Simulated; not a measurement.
# Bilayer CaHBr: surface electronic structure

Wanted: the bands by layer, the work function or ionisation potential, and valence spectra of bilayer CaHBr.

Main program and level: unnamed code; DFT, LDA, plane-wave PAW, default files, scalar-relativistic.

### 1. Set-up

It takes space group P4/nmm (No. 129, tetragonal). The conventional cell has a = 3.858 Å, b = 3.858 Å, c = 7.911 Å, α = 90.00°, β = 90.00°, γ = 90.00°. Nearest to Br lie 5 Ca at 3.11 to 3.72 Å and 4 H at 3.25 Å. Nearest to Ca lie 4 H at 2.22 Å and 5 Br at 3.11 to 3.72 Å and 4 Ca at 3.51 Å. H has 4 Ca at 2.22 Å nearest. Farther neighbours and most contacts between anions are not listed.

Coordinates:

```cif
data_structure
_symmetry_space_group_name_H-M 'P 1'
_symmetry_Int_Tables_number 1
_cell_length_a 3.8580
_cell_length_b 3.8580
_cell_length_c 7.9110
_cell_angle_alpha 90.000
_cell_angle_beta 90.000
_cell_angle_gamma 90.000
_cell_volume 117.75
loop_
_atom_site_label
_atom_site_type_symbol
_atom_site_fract_x
_atom_site_fract_y
_atom_site_fract_z
_atom_site_occupancy
Br1 Br 0.50000 0.00000 0.33000 1
Br2 Br 0.00000 0.50000 0.67000 1
Ca3 Ca 0.50000 0.00000 0.86000 1
Ca4 Ca 0.00000 0.50000 0.14000 1
H5 H 0.50000 0.50000 0.00000 1
H6 H 0.00000 0.00000 0.00000 1
```

### 2. The crystal that the slab is cut from

The crystal itself, as given and without relaxation, is the reference for what the surface changes.

Contents of input.yaml:

```yaml
crystal:
  lattice:
    - [3.858, 0.0, 0.0]
    - [0.0, 3.858, 0.0]
    - [0.0, 0.0, 7.911]
  atoms:
    - { symbol: Br, position: [0.5, 0.0, 0.33] }
    - { symbol: Br, position: [0.0, 0.5, 0.67] }
    - { symbol: Ca, position: [0.5, 0.0, 0.86] }
    - { symbol: Ca, position: [0.0, 0.5, 0.14] }
    - { symbol: H, position: [0.5, 0.5, 0.0] }
    - { symbol: H, position: [0.0, 0.0, 0.0] }
kpoints:
  mp_grid: { grid: [8, 8, 4] }
scf:
  occupations: { method: fermi_dirac, width: 0.02 }
  n_extra_bands: 12
hamiltonian:
  xc: lda
  pseudopotentials: { kind: paw }
output:
  forces: true
  stress: true
  efg: { contact_densities: true }
  dos:
    projected: true
    de: 0.05
    e_range: [-30, 12]
    nscf_kmesh: { grid: [10, 10, 6] }
```

On the command line:

```bash
$ dft run input.yaml --threads 4 --pin off --max-ram 8192MiB --backend cpu --events-out ev --progress --plain --runs-dir out
```

Numbers of over 12 decimals in the logs are rounded to 6 here.

Log:

```text
scf.n_extra_bands = 12 over 18 filled bands (N_el = 36.0): the run solves 30 bands
Engine: dft, x86_64-unknown-linux-gnu
Pseudopotentials: kind: paw
Pseudopotential: Br, paw, valence charge 7, recommended cutoff 420 eV (normal), Br.paw
Pseudopotential: Ca, paw, valence charge 10, recommended cutoff 420 eV (normal), Ca.paw
Pseudopotential: H, paw, valence charge 1, recommended cutoff 420 eV (normal), H.paw
Functional definition: SPW92
  exchange = slater_x
  correlation = pw_c
Crystal: 6 atoms, lattice volume = 117.749 Å³
Basis set: ecut = 420 eV, 2323 PW (Γ)
Bands: 30, of which v1, the nominal top of the filled ones, is band 18 counted from 1 (17 counted from 0)
Symmetry: 16 space group operations
Space group: P4/nmm (ITA 129), of the structure as read, at distance tolerance 4.9e-5 Å
k-points: 45 of 256
Non-local potential: Br, projectors of the file, l = 0: 2, l = 1: 2, l = 2: 2
Non-local potential: Ca, projectors of the file, l = 0: 3, l = 1: 2, l = 2: 2
Non-local potential: H, projectors of the file, l = 0: 2, l = 1: 1
PAW form: soft (Blöchl's): semilocal exchange-correlation on the pseudo side does not see the compensation charge
PAW frozen core: Br, regenerated for the run's functional, and the local potential with it (the file was generated under x = pbe(κ = 0.804, μ = 0.219515), c = pbe(β = 0.066725))
PAW frozen core: Ca, regenerated for the run's functional, and the local potential with it (the file was generated under x = pbe(κ = 0.804, μ = 0.219515), c = pbe(β = 0.066725))
PAW one-centre angular grid: Br, 110 points (default); XC on 64 Gauss nodes
PAW one-centre angular grid: Ca, 110 points (default); XC on 64 Gauss nodes
PAW one-centre angular grid: H, 110 points (default); XC on 64 Gauss nodes
Initial density: superposition of atomic densities (neutral atoms: chi_scale 0, normalization atom), corrected by the library's trained network
Initial wavefunctions: pseudopotential atomic-orbital guess
Functional: x = slater, c = lda
SCF iter   1: F=—  HF=-8972.371713 eV  |F-HF|=—  |Δ(HF+E_count)|=         —  Δρ=7.61e-3  dr2=4.78e-2  ethr=1.77e-3  ⟨swp⟩=7.9  Hψ=7738  notcnv=0  defer=19
preconditioner: auto → none  [insulator: Δε(μ)=3.390 eV  Ē_g=10.069 eV  σ=0.020 eV  W_gap=1.00  n_scr=16 (ndim 8)  ℏωp=15.3 eV  f_vac=0.002  D(μ)=0.00/eV (n_scr^D=0)  ε∞_Penn≈3.3]
SCF iter   2: F=—  HF=-8972.359263 eV  |F-HF|=—  |Δ(HF+E_count)|=   1.25e-2  Δρ=3.16e-3  dr2=1.20e-2  ethr=1.33e-4  ⟨swp⟩=2.0  Hψ=2234  notcnv=0  defer=296
SCF iter   3: F=—  HF=-8972.357248 eV  |F-HF|=—  |Δ(HF+E_count)|=   2.01e-3  Δρ=1.13e-3  dr2=5.05e-3  ethr=3.34e-5  ⟨swp⟩=2.0  Hψ=1659  notcnv=0  defer=296
SCF iter   4: F=—  HF=-8972.355962 eV  |F-HF|=—  |Δ(HF+E_count)|=   1.29e-3  Δρ=3.01e-4  dr2=6.11e-5  ethr=1.40e-5  ⟨swp⟩=2.0  Hψ=1634  notcnv=0  defer=296
SCF iter   5: F=—  HF=-8972.355947 eV  |F-HF|=—  |Δ(HF+E_count)|=   1.56e-5  Δρ=9.54e-5  dr2=5.52e-6  ethr=1.70e-7  ⟨swp⟩=2.8  Hψ=2064  notcnv=0  defer=296
SCF iter   6: F=—  HF=-8972.355946 eV  |F-HF|=—  |Δ(HF+E_count)|=   5.90e-7  Δρ=1.33e-5  dr2=4.32e-7  ethr=1.53e-8  ⟨swp⟩=2.1  Hψ=1417  notcnv=0  defer=296
SCF iter   7: F=-8972.355946 eV  HF=-8972.355946 eV  |F-HF|=1.25e-8  |Δ(HF+E_count)|=   7.32e-8  Δρ=2.74e-6  dr2=1.56e-8  ethr=2.78e-10  ⟨swp⟩=11.0  Hψ=6959  notcnv=0
SCF 1 converged in 7 iterations: F = -8972.355946 eV  dr2 = 1.56e-8
  greatest PAW one-centre occupation: 0.996 electrons in one spin orbital (limit 2), on the Ca atom at site 3 (counted from 0), in its partial waves of l = 0
NSCF: frozen V_eff on 84 k-points
SCF converged after 7 iterations
Free energy (F): -8972.355946 eV
Harris-Foulkes:  -8972.355946 eV  (|F-HF|=1.25e-8)
Internal energy: -8972.355946 eV  (E = F + TS)
E sigma→0 (E₀):  -8972.355946 eV
Fermi energy:    5.805786 eV
--- Per-component energies (eV) ---
  E_band       = -329.178923
  E_kinetic    = 850.805197
  E_local      = -2084.931756  (includes V_loc(G=0)·N_el)
  E_nonlocal   = 279.771439
  E_hartree    = 678.916311
  E_xc         = -812.490483
  E_vxc        = -575.345994  (∫ρ·V_xc dr)
  E_paw        = -5954.759089  (= ΣΔE_a)
  E_vpaw       = -157.305997  (= ΣTr[D̂ρ^β])
  E_aug_tail   = -0.002367  (compensation charges beyond the density's cutoff)
  E_ewald      = -1930.644551
  E_core_change = 0.979354  (= ΣΔE_core)
  E_smearing   = -0.000000  (= −TS)
  E_closure    = 0.000000  (closes the sum)
  Σ components = -8972.355946   (vs F -8972.355946, Δ=0.00e0)
--- Forces (eV/Å), atoms counted from 1 ---
  atom   1  Br     0.00000000     0.00000000    -0.68759559
  atom   2  Br     0.00000000     0.00000000     0.68759559
  atom   3  Ca     0.00000000     0.00000000    -1.11547563
  atom   4  Ca     0.00000000     0.00000000     1.11547563
  atom   5  H      0.00000000     0.00000000     0.00000000
  atom   6  H      0.00000000     0.00000000     0.00000000
  max |Σ_I F_I| component: 1.08e-18 eV/Å
--- Stress (GPa, compression-positive) ---
       -2.800131       0.000000       0.000000
        0.000000      -2.800131       0.000000
        0.000000       0.000000      -2.237223
  P = ⅓ Tr σ = -2.6125 GPa (-26.125 kbar)
--- PAW observables at the nuclei: V_zz in 10²¹ V/m², potentials from the cell's mean, atoms counted from 1 ---
  atom   1  Br V_zz =    +0.925963   η = 0.0000   by run symmetry: allowed
            electrostatic potential = -4907.216891 V   contact ρ = 291864.510028 e/Å³
  atom   2  Br V_zz =    +0.925963   η = 0.0000   by run symmetry: allowed
            electrostatic potential = -4907.216891 V   contact ρ = 291864.510028 e/Å³
  atom   3  Ca V_zz =    +1.778008   η = 0.0000   by run symmetry: allowed
            electrostatic potential = -2212.748792 V   contact ρ = 40968.022145 e/Å³
  atom   4  Ca V_zz =    +1.778008   η = 0.0000   by run symmetry: allowed
            electrostatic potential = -2212.748792 V   contact ρ = 40968.022145 e/Å³
  atom   5  H  V_zz =    -0.108848   η = 0.0000   by run symmetry: allowed
            electrostatic potential = -41.850105 V   contact ρ = 2.790982 e/Å³
  atom   6  H  V_zz =    -0.108848   η = 0.0000   by run symmetry: allowed
            electrostatic potential = -41.850105 V   contact ρ = 2.790982 e/Å³
--- Band table (eV; the first three rows and the last of 45) ---
  k-point 0: bands = [... 14 lower, 3.0374, 3.0374, 3.4585, 3.4585, 8.0598, 8.1282, 8.8245, 8.8245, ... 8 higher]
  k-point 1: bands = [... 14 lower, 3.0250, 3.4734, 3.4734, 3.6441, 8.0469, 8.0859, 8.8211, 8.8211, ... 8 higher]
  k-point 2: bands = [... 14 lower, 3.0133, 3.4876, 3.4876, 4.0905, 7.9001, 8.0460, 8.8178, 8.8178, ... 8 higher]
  k-point 44: bands = [... 14 lower, 2.4376, 2.4376, 2.6461, 2.6461, 8.2208, 8.2208, 9.5113, 9.5113, ... 8 higher]
```

The job ended after 4.5 s (4 threads of Intel Xeon at 2.60GHz (Ice Lake), shared host; peak memory 0.56 GiB).

The column dr2 measures how far the density is from self-consistency, as an energy; F and HF (Harris–Foulkes) agree once it is small.

This step gave:

```yaml
free_energy: -8972.3559 eV
fermi_energy: 5.806 eV
symmetry_operations: 16
pressure: -2.612 GPa
gap_on_the_k_mesh: 3.443 eV
zero_of_energy: valence-band maximum
share_of_occupied_states_in_no_projected_shell: 0.0178 of the occupied states in the window
```

The DOS has structure finer than the step of the table below, so its rows give means over 1 eV, whole bins alone (the curve runs from -21.7 to 6.64 eV). Peaks (eV: height): total -20.2: 32.9, -20.0: 62.2, -13.3: 17.9, -1.1: 9.70; Br 4p -2.7: 3.71, -2.4: 4.36, -1.0: 7.39; H 1s -20.2: 0.685, -3.4: 0.623, -1.3: 1.94; Ca 4s -13.4: 0.657, 4.0: 0.820, 4.3: 0.605, 6.3: 0.735; Ca 3d* 4.1: 6.07, 4.5: 6.72, 5.8: 5.28, 6.5: 8.40.

* holds the states left over by the projection beside any projected weight of its own. Table of DOS by E, zero at the valence-band maximum; means over each step; 7 of 8 lines; values in states/eV/cell:

```csv
E (eV),total,Br 4p,H 1s,Ca 4s,Ca 3d*,Ca 4p,Br 4s
-21,0,0,0,0,0,0,0
-20,12.0,0.0251,0.0779,0.0205,0,0,0.0105
-19,0,0,0,0,0,0,0
-18,0,0,0,0,0,0,0
-17,0,0,0,0,0,0,0
-16,0,0,0,0,0,0,0
-15,0,0,0,0,0,0,0
-14,0.575,0.00133,3.9e-5,0.0714,0,0.00294,0.499
-13,3.43,0.00888,0.00104,0.125,0,0.0141,3.27
-12,0,0,0,0,0,0,0
-11,0,0,0,0,0,0,0
-10,0,0,0,0,0,0,0
-9,0,0,0,0,0,0,0
-8,0,0,0,0,0,0,0
-7,0,0,0,0,0,0,0
-6,0,0,0,0,0,0,0
-5,0,0,0,0,0,0,0
-4,0.819,0.209,0.339,0.220,0.00864,0.0140,0.0278
-3,2.54,1.64,0.490,0.324,0.0386,0.0289,0.0173
-2,5.07,3.81,0.920,0.109,0.168,0.0442,0.0198
-1,6.93,5.18,1.35,0.0330,0.339,0.0217,0.00904
0,0.633,0.493,0.119,0.00311,0.0146,0.00288,5.4e-4
1,0,0,0,0,0,0,0
2,0,0,0,0,0,0,0
3,0.00426,1.9e-4,1.7e-5,0.00241,0.00162,1.6e-7,2.2e-5
4,3.81,0.114,0.0183,0.465,3.19,5.8e-4,0.0216
5,4.93,0.106,0.0342,0.281,4.48,8.6e-4,0.0270
6,5.48,0.0898,0.0361,0.381,4.94,0.00162,0.0309
```

This run's widths, added to any smearing of the DOS itself: Gaussian 0.1 eV, Lorentzian 0.2 eV plus 0.05 an eV of depth. Intensity against binding energy, zero at the valence-band maximum; values in % of the maximum within 13 eV:

```csv
binding energy (eV),21.2 eV,40.8 eV,1486.7 eV,9251.7 eV
-1,1.60,1.65,1.80,1.01
0,8.48,8.08,8.81,4.64
1,98.3,97.8,98.7,51.0
2,60.2,57.7,61.0,32.3
3,28.0,27.2,29.0,16.4
4,8.10,10.5,7.54,5.80
5,1.31,1.59,1.70,1.25
6,0.623,0.855,1.14,0.970
7,0.379,0.639,1.03,1.03
8,0.258,0.569,1.12,1.28
9,0.188,0.578,1.38,1.81
10,0.143,0.662,1.97,2.90
11,0.113,0.887,3.41,5.67
12,-,1.63,8.66,16.0
13,-,7.28,52.2,104
14,-,4.46,28.0,54.1
15,-,2.11,7.30,11.3
16,-,2.44,5.05,4.86
17,-,3.88,6.16,3.16
18,-,8.04,11.4,3.21
19,-,25.5,34.8,6.61
20,-,93.5,126,21.4
21,-,26.7,36.2,6.45
```

The spectra weight each projected shell by its atomic cross section (Dirac–Hartree–Slater) and angular factor, for linear light with the analyser at 0° from the polarisation. Broadening, on top of any smearing of the DOS itself: a Gaussian of 0.1 eV and a Lorentzian of 0.2 eV plus 0.05 times the binding energy (full widths), Fermi edge at 77 K. Curves are cut 10 eV under the photon energy, above any shell that the free atom's threshold puts out of reach, or at the lower edge of the window: 11.2 eV at 21.2 eV, 21.7 eV at 40.8 eV, 21.7 eV at 1486.7 eV and 21.7 eV at 9251.7 eV. Dipole terms alone, which is rough above 3 keV; no background, satellites or final-state effects.

Share of each shell in the spectrum's area (%), by photon energy:

```csv
shell,21.2 eV,40.8 eV,1486.7 eV,9251.7 eV
Br 4s,0.0,3.5,20.2,61.0
Br 4p,82.5,29.1,36.3,27.6
Ca 3p,0.0,44.6,42.8,10.3
H 1s,15.2,14.3,0.0,0.0
Ca 3d*,2.2,7.8,0.0,0.0
```

[end of part 1 of 4]

[Logs are printed without paths, hosts, clocks, repeated set-up lines and the standing remarks that a program may print on its own settings, such as how far it seeks lower states.]

[Hosts, paths, dates, database ids (printed as entryN), source tags and the programs' standing remarks are cut or masked in the printed files.]

[Maps of the electrostatic potential energy from the program leave out the sawtooth potential of an applied field or a dipole correction, so their vacuum need not be flat; work functions include it.]
